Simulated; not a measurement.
## C (Fd-3m): N_C, q = 0

One charge state (0) of a substitutional impurity in C (Fd-3m), run in a cell of 250 host atoms with 1 C taken out and 1 N put in.

Method: plane-wave PAW DFT, PBEsol and HSE06; relaxation and single points of a defect supercell.

### Step 1. The starting structure

The cell holds 250 atoms: 249 C and 1 N. Its edges and angles: a = 12.564 Å, b = 12.564 Å, c = 12.564 Å, α = 60.0°, β = 60.0°, γ = 60.0°. It derives from C (space group Fd-3m). Nearest the centre at fractional (0.450, 0.450, 0.450): N126 at 0.00 Å, C127 at 1.54 Å, C175 at 1.54 Å, C135 at 1.54 Å, C125 at 1.54 Å, C176 at 2.51 Å, C136 at 2.51 Å, C86 at 2.51 Å.

Known beforehand: the electronic dielectric constant, 5.87, and the static one, 5.87, computed on the host (DFPT, PBEsol).

The cell's shortest repeat is 12.6 Å.

The total moment is held at 1 μB.

### Step 2. Relaxing the atoms, PBEsol

Random displacements of about 0.04 Å break the site symmetry at the start, so that the relaxation can reach a distorted minimum if there is one. Forces are taken at one point at (¼, ¼, ¼). The electron count is odd, so at least one spin is unpaired; this run locks the moment at 1 μB.

The input, q0_M1.relax/input.yaml:

```yaml
crystal:
  lattice:
    - [0.0, 1.77688097, 1.77688097]
    - [1.77688097, 0.0, 1.77688097]
    - [1.77688097, 1.77688097, 0.0]
  atoms:
    - { symbol: C, position: [0.0, 0.0, 0.0] }
    - { symbol: C, position: [0.25, 0.25, 0.25] }
  supercell: [5, 5, 5]
  defects: [{ substitution: { at: 125, symbol: "N" } }]
basis:
  ecutwfc: 420
  xc_grid: 2
hamiltonian:
  xc: pbesol
  pseudopotentials: { kind: paw, paw: { folder: soft_1 }, xc_functional: pbe }
kpoints:
  mp_grid: { grid: [1, 1, 1], shift: [0.25, 0.25, 0.25] }
magnetization:
  spin_polarized: true
  initial_magnetization: 1
  spin_locking: { lock_magnetization: hard }
scf:
  occupations: { method: fixed }
  max_iter: 60
output:
  forces: true
  charged_corrections:
    epsilon: 5.87
    static_epsilon: 5.87
    defect_position: [0.45, 0.45, 0.45]
relax:
  f_tol: 0.02
  max_steps: 60
  random_displacement: { amplitude: 0.04, seed: 1020 }
checkpoint:
  write: "../q0_M1.relax.run"
  compress: false
  write_wavefunctions: true
  write_every: 100000
```

Command:

```bash
dft run input.yaml --threads 32 --pin off --max-ram 84787MiB --backend cuda --events-out ev --progress --plain --runs-dir out --max-vram 78GiB
```

Numbers of over 12 decimals in the logs are rounded to 6 here.

The program printed:

```text
[... repeated set-up lines and file paths are left out, and long positions are rounded to six places ...]
Engine: dft, aarch64-unknown-linux-gnu
Pseudopotentials: kind: paw
Pseudopotential: C, paw, valence charge 4, recommended cutoff 420 eV (normal), soft_1/C.paw
Pseudopotential: N, paw, valence charge 5, recommended cutoff 420 eV (normal), soft_1/N.paw
Functional definition: PBEsol
  exchange = pbesol_x
  correlation = pbesol_c
[...]
Crystal: 250 atoms, lattice volume = 1402.539 Å³
Basis set: ecut = 420 eV, 27317 PW (Γ), exchange–correlation on 180×180×180 points (8 copies of the dense FFT grid, shifted against one another)
Bands: 751, of which v1, the nominal top of the filled ones, is band 501 counted from 1 (500 counted from 0)
Symmetry: 1 space group operations
k-points: 1
Non-local potential: C, projectors of the file, l = 0: 2, l = 1: 2, l = 2: 1
Non-local potential: N, projectors of the file, l = 0: 2, l = 1: 2, l = 2: 1
PAW form: soft (Blöchl's): semilocal exchange-correlation on the pseudo side does not see the compensation charge
PAW frozen core: C, regenerated for the run's functional, and the local potential with it (the file was generated under x = pbe(κ = 0.804, μ = 0.219515), c = pbe(β = 0.066725))
PAW frozen core: N, regenerated for the run's functional, and the local potential with it (the file was generated under x = pbe(κ = 0.804, μ = 0.219515), c = pbe(β = 0.066725))
PAW one-centre angular grid: C, 110 points (default); XC on 64 Gauss nodes
PAW one-centre angular grid: N, 110 points (default); XC on 64 Gauss nodes
Initial density: superposition of atomic densities (chi_scale 0.1, normalization cell, long waves kept (reshape's long-wave potential 0.19 eV rms))
Starting moments: Σ|m| = 1 μB on 250 of 250 sites
Initial wavefunctions: pseudopotential atomic-orbital guess
[...]
Functional: x = pbesol(κ = 0.804, μ = 0.123457), c = pbesol(β = 0.046)
SCF iter   1: F=—  HF=-61859.720439 eV  |Δ(HF+E_count)|=         —  Δρ=7.01e-2 (↑6.99e-2 ↓7.01e-2)  dr2=2.03e2  dr2_m=1.62e-3  M=1.000 μB ∫|m|=1.000 μB  Hψ=5050
preconditioner: auto → Resta (q_TF=auto, 2.579 Å⁻¹)  ε∞=4.3  [insulator: Δε(μ)=0.050 eV  Ē_g=17.306 eV  n_scr=410 (ndim 8)  ℏωp=31.4 eV  f_vac=0.000  ε∞_Penn≈4.3]
spin=Collinear: Resta preconditioning applied to the charge; magnetization (m = ρ↑ − ρ↓) channel mixes plain (no charge-response kernel on spin).
SCF iter   2: F=—  HF=-61823.158458 eV  |Δ(HF+E_count)|=    3.66e1  Δρ=5.07e-2 (↑5.05e-2 ↓5.07e-2)  dr2=1.05e2  dr2_m=3.51e-3  M=1.000 μB ∫|m|=1.001 μB  Hψ=2535
[...]
SCF iter   8: F=-61783.184612 eV  HF=-61783.184612 eV  |Δ(HF+E_count)|=   1.78e-5  Δρ=5.43e-6 (↑5.43e-6 ↓5.27e-6)  dr2=1.05e-6  dr2_m=1.53e-8  M=1.000 μB ∫|m|=1.080 μB  Hψ=3291
SCF 1 converged in 8 iterations: F = -61783.184612 eV  dr2 = 1.05e-6
  greatest PAW one-centre occupation: 0.837 electrons in one spin orbital (limit 2), on the N atom at site 125 (counted from 0), in its partial waves of l = 0
relax step   1: F+E_penalty+E_count = -61783.18461162 eV  Δ(F+E_penalty+E_count) = +0.000e0 eV  max|allowed force component| = 2.994e0 eV/Å  Δτ_max = 0.0000 Å  (8 SCF iters, dr2 threshold 1.00e-5 eV, accepted)
[... the SCF cycles and remarks between the steps are left out from here to the last step ...]
relax step   2: F+E_penalty+E_count = -61790.86833748 eV  Δ(F+E_penalty+E_count) = -7.684e0 eV  max|allowed force component| = 1.568e0 eV/Å  Δτ_max = 0.0482 Å  (5 SCF iters, dr2 threshold 1.00e-4 eV, accepted)
relax step   3: F+E_penalty+E_count = -61792.11380393 eV  Δ(F+E_penalty+E_count) = -1.245e0 eV  max|allowed force component| = 4.070e0 eV/Å  Δτ_max = 0.2000 Å  (6 SCF iters, dr2 threshold 1.00e-4 eV, accepted)
relax step   4: F+E_penalty+E_count = -61792.91104252 eV  Δ(F+E_penalty+E_count) = -7.972e-1 eV  max|allowed force component| = 1.981e0 eV/Å  Δτ_max = 0.1112 Å  (6 SCF iters, dr2 threshold 1.00e-4 eV, accepted)
relax step   5: F+E_penalty+E_count = -61793.10818711 eV  Δ(F+E_penalty+E_count) = -1.971e-1 eV  max|allowed force component| = 1.275e0 eV/Å  Δτ_max = 0.1849 Å  (6 SCF iters, dr2 threshold 1.00e-4 eV, accepted)
relax step   6: F+E_penalty+E_count = -61793.21690810 eV  Δ(F+E_penalty+E_count) = -1.087e-1 eV  max|allowed force component| = 3.563e-1 eV/Å  Δτ_max = 0.0459 Å  (5 SCF iters, dr2 threshold 1.00e-4 eV, accepted)
relax step   7: F+E_penalty+E_count = -61793.22803211 eV  Δ(F+E_penalty+E_count) = -1.112e-2 eV  max|allowed force component| = 9.316e-2 eV/Å  Δτ_max = 0.0261 Å  (5 SCF iters, dr2 threshold 9.91e-6 eV, accepted)
relax step   8: F+E_penalty+E_count = -61793.22964025 eV  Δ(F+E_penalty+E_count) = -1.608e-3 eV  max|allowed force component| = 2.819e-2 eV/Å  Δτ_max = 0.0055 Å  (5 SCF iters, dr2 threshold 5.93e-7 eV, accepted)
[...]
SCF iter   1: F=—  HF=-61793.230015 eV  |Δ(HF+E_count)|=         —  Δρ=3.05e-5 (↑3.05e-5 ↓2.97e-5)  dr2=2.80e-5  dr2_m=3.46e-7  M=1.000 μB ∫|m|=1.122 μB  Hψ=2780
[...]
SCF iter   2: F=—  HF=-61793.229751 eV  |Δ(HF+E_count)|=   2.64e-4  Δρ=2.12e-5 (↑2.12e-5 ↓2.06e-5)  dr2=1.22e-5  dr2_m=1.87e-7  M=1.000 μB ∫|m|=1.122 μB  Hψ=1518
SCF iter   3: F=—  HF=-61793.229748 eV  |Δ(HF+E_count)|=   3.58e-6  Δρ=2.77e-6 (↑2.75e-6 ↓2.77e-6)  dr2=2.18e-7  dr2_m=6.09e-9  M=1.000 μB ∫|m|=1.122 μB  Hψ=2015
SCF iter   4: F=-61793.229748 eV  HF=-61793.229748 eV  |Δ(HF+E_count)|=   5.03e-8  Δρ=5.58e-7 (↑5.52e-7 ↓5.58e-7)  dr2=1.21e-8  dr2_m=3.61e-10  M=1.000 μB ∫|m|=1.122 μB  Hψ=3303
SCF 9 converged in 4 iterations: F = -61793.229748 eV  dr2 = 1.21e-8
relax step   9: F+E_penalty+E_count = -61793.22974764 eV  Δ(F+E_penalty+E_count) = -1.074e-4 eV  max|allowed force component| = 3.137e-3 eV/Å  Δτ_max = 0.0009 Å  (4 SCF iters, accepted)
[...]
NSCF: frozen V_eff on 1 k-points
the band table was solved once a step of the walk had ended and its energy, with any forces and stress, was formed, with the checks that follow a solve (8185 applications of the Hamiltonian). They found nothing against the state; [...]
SCF converged after 4 iterations
Magnetization: 1.0000 μB (501.0000 up, 500.0000 down)
Absolute magnetization: 1.1236 μB (∫|ρ↑−ρ↓|, with the PAW one-centre terms)
Spin contamination: 0.0024 ħ² per cell (⟨S²⟩ above its minimum at these occupations)
Per-site moments (μB) at R_I (Å): [(7.198207539899632e-5, 0.634583), (5.4362596962497906e-5, 0.634589), (0.000150202, 0.634222), [... 6 left out ...]
Free energy (F): -61793.229748 eV
Harris-Foulkes:  -61793.229748 eV  (|F-HF|=3.17e-9)
Internal energy: -61793.229748 eV  (E = F + TS)
E sigma→0 (E₀):  -61793.229748 eV
Fermi energy:    15.981692 (↑ 15.981692, ↓ 13.429329) eV
--- Per-component energies (eV) ---
  E_band       = 4446.124870
  E_kinetic    = 22550.257787
  E_local      = -13721.474265  (includes V_loc(G=0)·N_el)
  E_nonlocal   = 5759.158044
  E_hartree    = 3272.464874
  E_xc         = -11879.374627
  E_vxc        = -14719.697579  (∫ρ·V_xc dr)
  E_paw        = -24048.380292  (= ΣΔE_a)
  E_vpaw       = -1967.053979  (= ΣTr[D̂ρ^β])
  E_aug_tail   = 0.006003  (compensation charges beyond the density's cutoff)
  E_ewald      = -43731.169390
  E_core_change = 5.282120  (= ΣΔE_core)
  E_smearing   = -0.000000  (= −TS)
  E_closure    = -0.000000  (closes the sum)
  Σ components = -61793.229748   (vs F -61793.229748, Δ=0.00e0)
--- Forces (eV/Å), atoms counted from 1 ---
  atom   1  C      0.00030108    -0.00021248    -0.00009685
  atom   2  C     -0.00059042     0.00042705    -0.00022656
  [... 4 atoms left out ...]
  [... 244 more lines of this table ...]
  max |Σ_I F_I| component: 3.92e-5 eV/Å
--- Band table (eV) ---
  k-point 0 ↑: bands = ["-8.2168", "-7.7516", "-7.4336", "-7.1674", "-7.1603", "-7.0643", "-6.9772", "-6.9741", "-6.8724", "-6.7961", [... rest cut ...]
  k-point 0 ↓: bands = ["-8.1855", "-7.7084", "-7.4176", "-7.1654", "-7.1532", "-7.0600", "-6.9749", "-6.9657", "-6.8680", "-6.7941", [... rest cut ...]
--- Relaxed structure (9 steps of the walk, 9 accepted, 0 SCFs on fresh bases) ---
  F+E_penalty+E_count = -61793.22974764 eV   max|allowed force component| = 3.137e-3 eV/Å
  atoms:
    - { symbol: C, position: [0.000105, 8.074602358500319e-5, -0.000158] }
    - { symbol: C, position: [0.050082, 0.050175, 0.049821] }
    [... 4 atoms left out ...]
  [... 244 more lines of this table ...]
```

Wall time 20 s (1 × NVIDIA GB200 with 32 threads of Arm Neoverse V2, shared host); peak memory 3.5 GiB.

Relaxation path:

```
step  energy less that of the first step (eV)  largest force component (eV/Å)
   1                                   0.0000                          2.9937
   2                                  -7.6837                          1.5681
   3                                  -8.9292                          4.0701
   4                                  -9.7264                          1.9810
   5                                  -9.9236                          1.2755
   6                                 -10.0323                          0.3563
   7                                 -10.0434                          0.0932
   8                                 -10.0450                          0.0282
   9                                 -10.0451                          0.0031
```

The atoms that moved most (Å, from the sites as typed, ahead of the random displacement):

```
atom      dx      dy      dz  length
C135   0.140  -0.142   0.140   0.243
N126  -0.126   0.128  -0.126   0.219
C175  -0.019   0.019  -0.044   0.052
C127  -0.044   0.019  -0.019   0.052
C125  -0.019   0.043  -0.018   0.051
C134   0.025  -0.020   0.019   0.037
 C86   0.019  -0.020   0.025   0.037
C136   0.019  -0.025   0.019   0.037
```

The largest force component ends at 0.0031 eV/Å, within the tolerance of 0.02 eV/Å. The energy fell by 10.05 eV, counted from the randomly displaced start.

Neighbours of N126 at the end:

```
atom  distance (Å)
C175         1.470
C127         1.470
C125         1.472
C135         2.001
C166         2.367
C118         2.367
C116         2.368
C176         2.500
C128         2.500
C174         2.501
 C78         2.501
C124         2.502
 C76         2.502
```

### Step 3. Single point

The energy is taken again at the zone centre alone, on the same structure.

The sampling is now the zone centre alone.

The input, q0_M1.gamma/input.yaml:

```yaml
crystal:
  checkpoint: "../q0_M1.relax.run"
  host: checkpoint
basis:
  ecutwfc: 420
  xc_grid: 2
hamiltonian:
  xc: pbesol
  pseudopotentials: { kind: paw, paw: { folder: soft_1 }, xc_functional: pbe }
kpoints:
  mp_grid: { grid: [1, 1, 1] }
magnetization:
  spin_polarized: true
  initial_magnetization: 1
  spin_locking: { lock_magnetization: hard }
scf:
  occupations: { method: fixed }
  max_iter: 60
output:
  forces: true
  charged_corrections:
    epsilon: 5.87
    static_epsilon: 5.87
    defect_position: [0.45, 0.45, 0.45]
  eigenvalues: true
checkpoint:
  read: "../q0_M1.relax.run"
  write: "../q0_M1.gamma.run"
  compress: false
  write_wavefunctions: false
  write_every: 100000
```

The program printed:

```text
[...]
Warning: the atoms were moved onto the symmetric positions of the space group found under crystal.symmetry.tolerance 1.0e-5 (fractional; [...]
Warning: checkpoint.read: the run can stay near the saved state's solution: 74 site(s) moved relative to the saved geometry (max |Δs| = 3.248e-6 fractional); [...]
crystal.checkpoint: the structure is that of <dir>, a `relax` run, at its step 9: its result, under pbesol at a charge of 0 e; 250 atoms read, 0 with a starting moment; crystal.structure_sha256 for this input is
[...]
device memory: the entry about to start is reckoned to put 9.3 GiB on a device that reports 164.8 GiB free (of which the cap on the GPU budget leaves the run 78.0 GiB)
GPU FFT provider: cuFFT
GPU libraries: cuBLAS 13.8.1, cuFFT 12.4.0, cuSOLVER 12.3.2
GPU matrix products: emulated (plane waves: as basis.precision tells), large ones in fixed point in workspaces of 1.00 GiB
Crystal: 250 atoms, lattice volume = 1402.539 Å³
Basis set: ecut = 420 eV, 27317 PW (Γ), exchange–correlation on 180×180×180 points (8 copies of the dense FFT grid, shifted against one another)
Bands: 751, of which v1, the nominal top of the filled ones, is band 501 counted from 1 (500 counted from 0)
Symmetry: 2 space group operations
[...]
k-points: 1
[...]
Starting moments: Σ|m| = 1 μB on 250 of 250 sites; this step starts from the density that it was given
[...]
GPU buffer pool allocated for 729000 grid points (all kernels)
GPU transforms: local potential and band sums: pruned to the plane-wave sphere, on 81×81×81
[...]
iter 1 solved again at ethr=3.28e-7 eV; its pass at ethr=3.10e-3 eV (dr2=3.28e-3 eV) is discarded
SCF iter   1: F=—  HF=-61791.036082 eV  |Δ(HF+E_count)|=         —  Δρ=4.43e-4 (↑4.43e-4 ↓4.01e-4)  dr2=5.63e-3  dr2_m=1.60e-4  M=1.000 μB ∫|m|=1.124 μB  Hψ=8875
eigensolver tolerance schedule calibrated: the retry pair's looser diagonalisation under-reported the residual by θ = 0.42 (0.11/decade); [...]
[...]
SCF iter   2: F=—  HF=-61791.033951 eV  |Δ(HF+E_count)|=   2.13e-3  Δρ=3.10e-4 (↑3.10e-4 ↓2.91e-4)  dr2=2.67e-3  dr2_m=7.31e-5  M=1.000 μB ∫|m|=1.124 μB  Hψ=1052
[...]
SCF iter   6: F=-61791.036791 eV  HF=-61791.036791 eV  |Δ(HF+E_count)|=   1.58e-7  Δρ=5.51e-7 (↑5.35e-7 ↓5.51e-7)  dr2=1.06e-8  dr2_m=1.89e-10  M=1.000 μB ∫|m|=1.125 μB  Hψ=10483
SCF 1 converged in 6 iterations: F = -61791.036791 eV  dr2 = 1.06e-8
[...]
SCF converged after 6 iterations
Stability checked in part: among states of this total moment the steps that led to this state did not find it unstable. No probe was made; neither looks for a lower state of another moment (fixed_total_moment; see scf.lower_state_search)
Magnetization: 1.0000 μB (501.0000 up, 500.0000 down)
Absolute magnetization: 1.1259 μB (∫|ρ↑−ρ↓|, with the PAW one-centre terms)
[...]
Per-site moments (μB) at R_I (Å): [(9.787797816574125e-5, 0.634585), (4.613226085454312e-5, 0.634591), (0.000190008, 0.634219), [... 6 left out ...]
Free energy (F): -61791.036791 eV
[...]
Internal energy: -61791.036791 eV  (E = F + TS)
E sigma→0 (E₀):  -61791.036791 eV
Fermi energy:    15.915369 (↑ 15.915369, ↓ 13.565122) eV
[...]
--- Forces (eV/Å), atoms counted from 1 ---
  atom   1  C      0.01130912     0.00955165     0.01130912
  atom   2  C     -0.01213537    -0.01051371    -0.01213537
  [... 4 atoms left out ...]
  [... 244 more lines of this table ...]
  max |Σ_I F_I| component: 1.79e-5 eV/Å
--- Band table (eV) ---
[...]
```

It took 2.9 s on 1 × NVIDIA GB200 with 32 threads; peak memory 1.4 GiB; 7.6 s of CPU time.

In the SCF lines HF is the Harris–Foulkes energy and dr2 the Hartree energy of the density residual, in eV; the loop may stop once dr2 is under the threshold and the program's other checks hold. Hψ counts applications of the Hamiltonian.

Under PBEsol at the zone centre alone the largest force component on this structure is 0.08 eV/Å. Filled and empty levels lie 0.85 eV apart.

The largest moments in the atoms' spheres: C135 0.26, N126 0.13, C95 0.01, C143 0.01, C145 0.01, C136 -0.01 μB.

[end of part 1 of 2]

[Logs are printed without paths, hosts, clocks, repeated set-up lines and the standing remarks that a program may print on its own settings, such as how far it seeks lower states.]

[Hosts, paths, dates, database ids (printed as entryN), source tags and the programs' standing remarks are cut or masked in the printed files.]

[A defect's name tells the site on which it was built; relaxed atoms can leave that site.]

[For some hosts the program warned that the k-mesh of the response run may be too coarse for force constants and the static dielectric constant; such warnings are not shown here.]
